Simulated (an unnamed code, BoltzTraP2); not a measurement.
**Strain and the band edges of LiLuO2**

What does a small strain do to the gap and valleys of LiLuO2? The cell was relaxed beforehand at this level; its volume lies 2.7 % under that of the starting entry.

Method: DFT PBEsol, scalar-relativistic, plane waves, PAW, in the unnamed code.

### Step 1. The structure

It takes space group R-3m (No. 166, trigonal). Conventional cell: a = 3.250 Å, b = 3.250 Å, c = 14.899 Å, α = 90.00°, β = 90.00°, γ = 120.00°. Li has 6 O at 2.29 Å nearest. Lu has 6 O at 2.21 Å nearest. Nearest to O lie 3 Lu at 2.21 Å and 3 Li at 2.29 Å. Farther neighbours and most contacts between anions are not listed.

### Step 2. Tight relaxation

The runs that follow take small differences, which need a base closer to rest than an ordinary relaxation gives.

input.yaml

```yaml
crystal:
  lattice:
    - [1.6251023063, 0.938253254, 4.9662882625]
    - [-1.6251023063, 0.938253254, 4.9662882625]
    - [0.0, -1.876506508, 4.9662882625]
  atoms:
    - { symbol: Li, position: [1.0, 0.0, 0.0] }
    - { symbol: Lu, position: [0.5, 0.5, 0.5] }
    - { symbol: O, position: [0.2453655489, 0.2453655489, 0.2453655489] }
    - { symbol: O, position: [0.7546344511, 0.7546344511, 0.7546344511] }
kpoints:
  mp_grid: { grid: [9, 9, 9] }
hamiltonian:
  xc: pbesol
scf:
  occupations: { method: fixed }
output:
  forces: true
  stress: true
  eigenvalues: true
relax:
  adjacent_minimum: "off"
  f_tol: 0.001
  max_steps: 60
  cell: { stress_tol: 0.01 }
```

Started as:

```
> dft run input.yaml --threads 2 --pin off --max-ram 5120MiB --backend cpu --events-out ev --progress --plain --runs-dir out
```

Numbers of over 12 decimals in the logs are rounded to 6 here.

Output:

```text
[...]
cell:  # Å, volume = 45.4314 Å³
    - [1.625124, 0.938266, 4.965833]
    - [-1.625124, 0.938266, 4.965833]
    - [0, -1.876532, 4.965833]
  atoms:
    - { symbol: Li, position: [1.0, 5.551115123125783e-17, 0.0] }
    - { symbol: Lu, position: [0.5, 0.5, 0.5] }
    - { symbol: O, position: [0.245366, 0.245366, 0.245366] }
    - { symbol: O, position: [0.754634, 0.754634, 0.754634] }
[key lines of the parts left out:]
SCF converged after 7 iterations
Free energy (F): -15942.753524 eV
Fermi energy:    10.035345 eV
P = ⅓ Tr σ = -0.0012 GPa (-0.012 kbar)
```

It took 9.7 s on 2 threads of Arm Neoverse V2, shared host; peak memory 0.39 GiB; 19 s of CPU time.

Little changed from the start: no atom moved by 0.005 Å and no cell edge by 0.1 %.

Numbers from this step:

```
free energy                         : -15942.7535 eV
pressure                            : -0.001230 GPa
energy per atom                     : -3985.6884 eV
volume per atom                     : 11.36 Å³
VBM k                               : 0, 0, 0
CBM k                               : 0.1111, -0.4444, -0.4444
gap on the ground-state mesh        : 4.130 eV
direct gap on the ground-state mesh : 4.444 eV
```

### Step 3. Curvature at the band edges

Central differences along 13 directions give the curvature at each extremum. Two step lengths are used, which the caption names.

input.yaml

```yaml
crystal:
  lattice:
    - [1.6251243478, 0.9382659797, 4.9658332731]
    - [-1.6251243478, 0.9382659797, 4.9658332731]
    - [0.0, -1.8765319593, 4.9658332731]
  atoms:
    - { symbol: Li, position: [1.0, 0.0, 0.0] }
    - { symbol: Lu, position: [0.5, 0.5, 0.5] }
    - { symbol: O, position: [0.2453659093, 0.2453659093, 0.2453659093] }
    - { symbol: O, position: [0.7546340907, 0.7546340907, 0.7546340907] }
kpoints:
  mp_grid: { grid: [9, 9, 9] }
hamiltonian:
  xc: pbesol
scf:
  occupations: { method: gaussian, width: 0.01 }
  n_extra_bands: 10
output:
  eigenvalues: true
  eigenstates:
    kpoints:
      - [0.0, -0.5, -0.5]
      - [0.002069173, -0.502069173, -0.5]
      - [0.001194637, -0.498805363, -0.502389275]
      - [0.006322695, -0.493677305, -0.493677305]
      - [0.002307862, -0.50061839, -0.501689472]
      - [0.00061839, -0.502307862, -0.498310528]
      - [0.005933947, -0.496992305, -0.495529179]
      - [-0.003007695, -0.505933947, -0.504470821]
      [... 204 more points cut here ...]
checkpoint:
  read: start.run
  write: ck
  compress: false
  write_wavefunctions: false
  write_every: 100000
```

Output:

```text
Warning: checkpoint.read: basis.xc_grid differs: saved 2, current 1 (points along each axis for each point of the dense box; where the key is left out runs that use forces, runs that use the stress, dielectric runs by a finite field, finite-displacement phonons, runs of phonons.displacement_patterns under a GGA or a meta-GGA, phonons by method: dfpt, dielectric runs by the response, runs on support functions, runs on [...]
[...]
--- Band table (eV; the first three rows and the last of 85) ---
  k-point 0: bands = [... 16 lower, 8.3434, 9.9435, 9.9435, 10.0353, 14.4789, 16.3893, 16.3893, 17.2009, ... 6 higher]
  k-point 1: bands = [... 16 lower, 8.3706, 9.5391, 9.8159, 10.0055, 15.0116, 15.9174, 16.6765, 17.1790, ... 6 higher]
  k-point 2: bands = [... 16 lower, 8.4185, 8.8467, 9.5845, 9.7910, 15.2662, 16.2468, 17.2284, 17.4264, ... 6 higher]
  k-point 84: bands = [... 16 lower, 8.3767, 9.2990, 9.5102, 9.7240, 15.6118, 16.0890, 16.7342, 16.9833, ... 6 higher]
[key lines of the parts left out:]
SCF converged after 2 iterations
Free energy (F): -15942.753535 eV
Fermi energy:    12.100124 eV
```

It took 7.3 s on 2 threads; peak memory 0.39 GiB; 14 s of CPU time.

Numbers from this step:

```yaml
gap: 4.070 eV
least_direct_gap_at_the_extrema: 4.444 eV
```

Principal masses from central differences at 0.008 and 0.03 1/Å; none where several bands meet, where no mass tensor could be fitted or where the gap at the point is too small for a parabola. Band extrema:

```csv
band,point,k1,k2,k3,valleys in the zone,degeneracy,E - E_VBM (eV),direct gap there (eV),m1 (m_e),m2 (m_e),m3 (m_e),DOS mass of one valley (m_e),conductivity mass (m_e),non-parabolicity (1/eV)
conduction,F,0,-0.5,-0.5,3,1,4.07,4.626,0.469,0.759,1.55,0.82,0.732,-
conduction,Γ,0,0,0,1,1,4.444,4.444,0.391,0.391,0.626,0.457,0.447,-
valence,Γ,0,0,0,1,1,0,4.444,-,-,-,-,-,-
valence,L,0,0,-0.5,3,1,-0.4977,5.12,0.534,2.21,8.91,2.19,1.23,-
```

The refined gap is 4.070 eV, 59 meV under the value on the ground-state mesh, which misses an extremum. Spin–orbit coupling is left out, and with these heavy atoms it can move the edges and change the masses.

### Step 4. Strained cell: uniform, +0.5 %

Uniform scaling of the cell gives the volume potentials and the stiffness against it.

The cell differs from the one that the last finished run ended in (a 5.309 → 5.335 Å, b 5.309 → 5.335 Å, c 5.309 → 5.335 Å).

input.yaml

```yaml
crystal:
  lattice:
    - [1.6332499695, 0.9429573096, 4.9906624394]
    - [-1.6332499695, 0.9429573096, 4.9906624394]
    - [0.0, -1.8859146191, 4.9906624394]
  atoms:
    - { symbol: Li, position: [1.0, 0.0, 0.0] }
    - { symbol: Lu, position: [0.5, 0.5, 0.5] }
    - { symbol: O, position: [0.2453659093, 0.2453659093, 0.2453659093] }
    - { symbol: O, position: [0.7546340907, 0.7546340907, 0.7546340907] }
kpoints:
  mp_grid: { grid: [6, 6, 6] }
hamiltonian:
  xc: pbesol
scf:
  occupations: { method: gaussian, width: 0.01 }
  n_extra_bands: 7
output:
  forces: true
  stress: true
  eigenvalues: true
  eigenstates:
    kpoints:
      - [0.0, 0.5, 0.5]
      - [0.5, 0.0, 0.5]
      - [0.5, 0.5, 0.0]
      - [0.0, 0.0, 0.0]
      - [0.0, 0.0, 0.0]
  write_potential: true
  volumetric_format: npy
relax:
  adjacent_minimum: "off"
  f_tol: 0.002
  max_steps: 30
```

Output:

```text
[...]
--- Relaxed structure (4 steps of the walk, 4 accepted, 0 SCFs on fresh bases) ---
  F+E_penalty+E_count = -15942.74986950 eV   max|allowed force component| = 1.914e-4 eV/Å
  atoms:
    - { symbol: Li, position: [1.0, 1.6653345369377348e-16, 5.551115123125783e-17] }
    - { symbol: Lu, position: [0.500000, 0.500000, 0.500000] }
    - { symbol: O, position: [0.244737, 0.244737, 0.244737] }
    - { symbol: O, position: [0.755263, 0.755263, 0.755263] }
[key lines of the parts left out:]
SCF converged after 3 iterations
Free energy (F): -15942.749869 eV
Fermi energy:    11.871623 eV
P = ⅓ Tr σ = -1.5152 GPa (-15.152 kbar)
```

Wall time 5.3 s (2 threads); peak memory 0.35 GiB.

Relaxation path:

```csv
step,energy less that of the first step (eV),largest force component (eV/Å)
1,0.0000,0.1401
2,-0.0012,0.0444
3,-0.0013,0.0002
4,-0.0013,0.0002
```

Forces are held to the 12 operations that the run works with; a distortion that breaks them can't arise in this run.

The relaxed structure:

```xyz
4
Lattice="1.6332 0.9430 4.9907 -1.6332 0.9430 4.9907 0.0000 -1.8859 4.9907" Properties=species:S:1:pos:R:3 pbc="T T T"
Li    1.6332    0.9430    4.9907
Lu    0.0000    0.0000    7.4860
O     0.0000    0.0000    3.6642
O     0.0000    0.0000   11.3078
```

From the run's Fermi level; bands 1 to 20 are filled. Levels at the listed points:

```csv
k1,k2,k3,band 18 (eV),band 19 (eV),band 20 (eV),band 21 (eV),band 22 (eV),band 23 (eV)
0,0.5,0.5,-3.595,-2.809,-2.61,2.067,5.58,5.68
0.5,0,0.5,-3.595,-2.809,-2.61,2.067,5.58,5.68
0.5,0.5,0,-3.595,-2.809,-2.61,2.067,5.58,5.68
0,0,0,-2.151,-2.151,-2.067,2.287,4.292,4.292
0,0,0,-2.151,-2.151,-2.067,2.287,4.292,4.292
```

The pressure is -1.52 GPa.

### Step 5. Strained cell: uniform, -0.5 %

The opposite sign, so that central differences cancel the even orders.

The cell differs from the one that the last finished run ended in (a 5.335 → 5.282 Å, b 5.335 → 5.282 Å, c 5.335 → 5.282 Å).

Changes to input.yaml since step 4:

```diff
@@ -2,5 +2,5 @@
   lattice:
-    - [1.6332499695, 0.9429573096, 4.9906624394]
-    - [-1.6332499695, 0.9429573096, 4.9906624394]
-    - [0.0, -1.8859146191, 4.9906624394]
+    - [1.6169987261, 0.9335746498, 4.9410041067]
+    - [-1.6169987261, 0.9335746498, 4.9410041067]
+    - [0.0, -1.8671492996, 4.9410041067]
   atoms:
```

Output:

```text
[...]
Crystal: 4 atoms, lattice volume = 44.753 Å³
Basis set: ecut = 420 eV, 881 PW (Γ), FFT grids on a1−a2, a2, −a2+a3, exchange–correlation on 48×72×48 points (8 copies of the dense FFT grid, shifted against one another)
Bands: 27, of which v1, the nominal top of the filled ones, is band 20 counted from 1 (19 counted from 0)
Symmetry: 12 space group operations
[...]
--- Relaxed structure (4 steps of the walk, 4 accepted, 0 SCFs on fresh bases) ---
  F+E_penalty+E_count = -15942.74965258 eV   max|allowed force component| = 2.482e-4 eV/Å
  atoms:
    - { symbol: Li, position: [1.0, 5.551115123125783e-17, 0.0] }
    - { symbol: Lu, position: [0.5, 0.5, 0.5] }
    - { symbol: O, position: [0.245998, 0.245998, 0.245998] }
    - { symbol: O, position: [0.754002, 0.754002, 0.754002] }
[key lines of the parts left out:]
SCF converged after 3 iterations
Free energy (F): -15942.749653 eV
Fermi energy:    12.273364 eV
P = ⅓ Tr σ = 1.6210 GPa (16.210 kbar)
```

The job ended after 5.7 s (2 threads; peak memory 0.35 GiB).

Relaxation path:

```csv
step,energy less that of the first step (eV),largest force component (eV/Å)
1,0.0000,0.1478
2,-0.0013,0.0379
3,-0.0014,0.0002
4,-0.0014,0.0002
```

Forces are held to the 12 operations that the run works with; a distortion that breaks them can't arise in this run.

Final coordinates:

```xyz
4
Lattice="1.6170 0.9336 4.9410 -1.6170 0.9336 4.9410 0.0000 -1.8671 4.9410" Properties=species:S:1:pos:R:3 pbc="T T T"
Li    1.6170    0.9336    4.9410
Lu    0.0000    0.0000    7.4115
O     0.0000    0.0000    3.6464
O     0.0000    0.0000   11.1766
```

From the run's Fermi level; bands 1 to 20 are filled. Levels at the listed points:

```csv
k1,k2,k3,band 18 (eV),band 19 (eV),band 20 (eV),band 21 (eV),band 22 (eV),band 23 (eV)
0,0.5,0.5,-3.636,-2.766,-2.569,2.002,5.822,5.924
0.5,0,0.5,-3.636,-2.766,-2.569,2.002,5.822,5.924
0.5,0.5,0,-3.636,-2.766,-2.569,2.002,5.822,5.924
0,0,0,-2.102,-2.102,-2.002,2.532,4.345,4.345
0,0,0,-2.102,-2.102,-2.002,2.532,4.345,4.345
```

The pressure is 1.62 GPa.

### Step 6. Strained cell: along x, +0.5 %

A stretch along x gives the potentials and stresses for that axis.

Changes to input.yaml since step 5:

```diff
@@ -2,5 +2,5 @@
   lattice:
-    - [1.6169987261, 0.9335746498, 4.9410041067]
-    - [-1.6169987261, 0.9335746498, 4.9410041067]
-    - [0.0, -1.8671492996, 4.9410041067]
+    - [1.6332499695, 0.9382659797, 4.9658332731]
+    - [-1.6332499695, 0.9382659797, 4.9658332731]
+    - [0.0, -1.8765319593, 4.9658332731]
   atoms:
```

Output:

```text
[...]
Crystal: 4 atoms, lattice volume = 45.659 Å³
Basis set: ecut = 420 eV, 903 PW (Γ), FFT grids on a1−a2, a2, −a2+a3, exchange–correlation on 48×72×48 points (8 copies of the dense FFT grid, shifted against one another)
Bands: 27, of which v1, the nominal top of the filled ones, is band 20 counted from 1 (19 counted from 0)
Symmetry: 4 space group operations
[...]
--- Relaxed structure (4 steps of the walk, 4 accepted, 0 SCFs on fresh bases) ---
  F+E_penalty+E_count = -15942.75220133 eV   max|allowed force component| = 4.043e-5 eV/Å
  atoms:
    - { symbol: Li, position: [1.000000, 0.0, 5.551115123125783e-17] }
    - { symbol: Lu, position: [0.5, 0.5, 0.500000] }
    - { symbol: O, position: [0.244663, 0.244663, 0.246217] }
    - { symbol: O, position: [0.755337, 0.755337, 0.753783] }
[key lines of the parts left out:]
SCF converged after 4 iterations
Free energy (F): -15942.752201 eV
Fermi energy:    12.008401 eV
P = ⅓ Tr σ = -0.6058 GPa (-6.058 kbar)
```

The job ended after 11 s (2 threads; peak memory 0.38 GiB; 21 s of CPU time).

No atom moved by 0.005 Å in the relaxation.

From the run's Fermi level; bands 1 to 20 are filled. Levels at the listed points:

```csv
k1,k2,k3,band 18 (eV),band 19 (eV),band 20 (eV),band 21 (eV),band 22 (eV),band 23 (eV)
0,0.5,0.5,-3.595,-2.798,-2.599,2.045,5.661,5.731
0.5,0,0.5,-3.595,-2.798,-2.599,2.045,5.661,5.731
0.5,0.5,0,-3.611,-2.815,-2.594,2.055,5.648,5.753
0,0,0,-2.146,-2.136,-2.045,2.36,4.266,4.338
0,0,0,-2.146,-2.136,-2.045,2.36,4.266,4.338
```

### Step 7. Strained cell: along x, -0.5 %

The opposite sign, so that central differences cancel the even orders.

Changes to input.yaml since step 6:

```diff
@@ -2,4 +2,4 @@
   lattice:
-    - [1.6332499695, 0.9382659797, 4.9658332731]
-    - [-1.6332499695, 0.9382659797, 4.9658332731]
+    - [1.6169987261, 0.9382659797, 4.9658332731]
+    - [-1.6169987261, 0.9382659797, 4.9658332731]
     - [0.0, -1.8765319593, 4.9658332731]
```

Output:

```text
[...]
Crystal: 4 atoms, lattice volume = 45.204 Å³
Basis set: ecut = 420 eV, 883 PW (Γ), FFT grids on a1−a2, a2, −a2+a3, exchange–correlation on 48×72×48 points (8 copies of the dense FFT grid, shifted against one another)
Bands: 27, of which v1, the nominal top of the filled ones, is band 20 counted from 1 (19 counted from 0)
Symmetry: 4 space group operations
[...]
--- Relaxed structure (4 steps of the walk, 4 accepted, 0 SCFs on fresh bases) ---
  F+E_penalty+E_count = -15942.75201101 eV   max|allowed force component| = 4.604e-5 eV/Å
  atoms:
    - { symbol: Li, position: [1.0, -5.551115123125783e-17, 5.551115123125783e-17] }
    - { symbol: Lu, position: [0.5, 0.5, 0.500000] }
    - { symbol: O, position: [0.246081, 0.246081, 0.244497] }
    - { symbol: O, position: [0.753919, 0.753919, 0.755503] }
[key lines of the parts left out:]
SCF converged after 4 iterations
Free energy (F): -15942.752011 eV
Fermi energy:    12.127814 eV
P = ⅓ Tr σ = 0.6268 GPa (6.268 kbar)
```

Wall time 11 s (2 threads); peak memory 0.38 GiB; 20 s of CPU time.

No atom moved by 0.005 Å in the relaxation.

From the run's Fermi level; bands 1 to 20 are filled. Levels at the listed points:

```csv
k1,k2,k3,band 18 (eV),band 19 (eV),band 20 (eV),band 21 (eV),band 22 (eV),band 23 (eV)
0,0.5,0.5,-3.63,-2.772,-2.576,2.03,5.745,5.875
0.5,0,0.5,-3.63,-2.772,-2.576,2.03,5.745,5.875
0.5,0.5,0,-3.615,-2.755,-2.581,2.018,5.758,5.856
0,0,0,-2.112,-2.102,-2.018,2.462,4.303,4.378
0,0,0,-2.112,-2.102,-2.018,2.462,4.303,4.378
```

### Step 8. Strained cell: along z, +0.5 %

A stretch along z gives the potentials and stresses for that axis.

Changes to input.yaml since step 7:

```diff
@@ -2,5 +2,5 @@
   lattice:
-    - [1.6169987261, 0.9382659797, 4.9658332731]
-    - [-1.6169987261, 0.9382659797, 4.9658332731]
-    - [0.0, -1.8765319593, 4.9658332731]
+    - [1.6251243478, 0.9382659797, 4.9906624394]
+    - [-1.6251243478, 0.9382659797, 4.9906624394]
+    - [0.0, -1.8765319593, 4.9906624394]
   atoms:
```

Output:

```text
[...]
Crystal: 4 atoms, lattice volume = 45.659 Å³
Basis set: ecut = 420 eV, 899 PW (Γ), FFT grids on a1−a2, a2, −a2+a3, exchange–correlation on 48×72×48 points (8 copies of the dense FFT grid, shifted against one another)
Bands: 27, of which v1, the nominal top of the filled ones, is band 20 counted from 1 (19 counted from 0)
Symmetry: 12 space group operations
[...]
--- Relaxed structure (4 steps of the walk, 4 accepted, 0 SCFs on fresh bases) ---
  F+E_penalty+E_count = -15942.75264732 eV   max|allowed force component| = 9.049e-5 eV/Å
  atoms:
    - { symbol: Li, position: [1.0, 1.1102230246251565e-16, 0.0] }
    - { symbol: Lu, position: [0.5, 0.5, 0.5] }
    - { symbol: O, position: [0.245108, 0.245108, 0.245108] }
    - { symbol: O, position: [0.754892, 0.754892, 0.754892] }
[key lines of the parts left out:]
SCF converged after 3 iterations
Free energy (F): -15942.752647 eV
Fermi energy:    11.991669 eV
P = ⅓ Tr σ = -0.3239 GPa (-3.239 kbar)
```

Elapsed: 5.2 s, on 2 threads; peak memory 0.35 GiB.

(Continued in part 2 of 2.)

[Launcher and loader lines and one remark on files are left out of these logs.]

[Logs are printed without paths, hosts, clocks, repeated set-up lines and the standing remarks that a program may print on its own settings, such as how far it seeks lower states.]

[Hosts, paths, dates, database ids (printed as entryN), source tags and the programs' standing remarks are cut or masked in the printed files.]
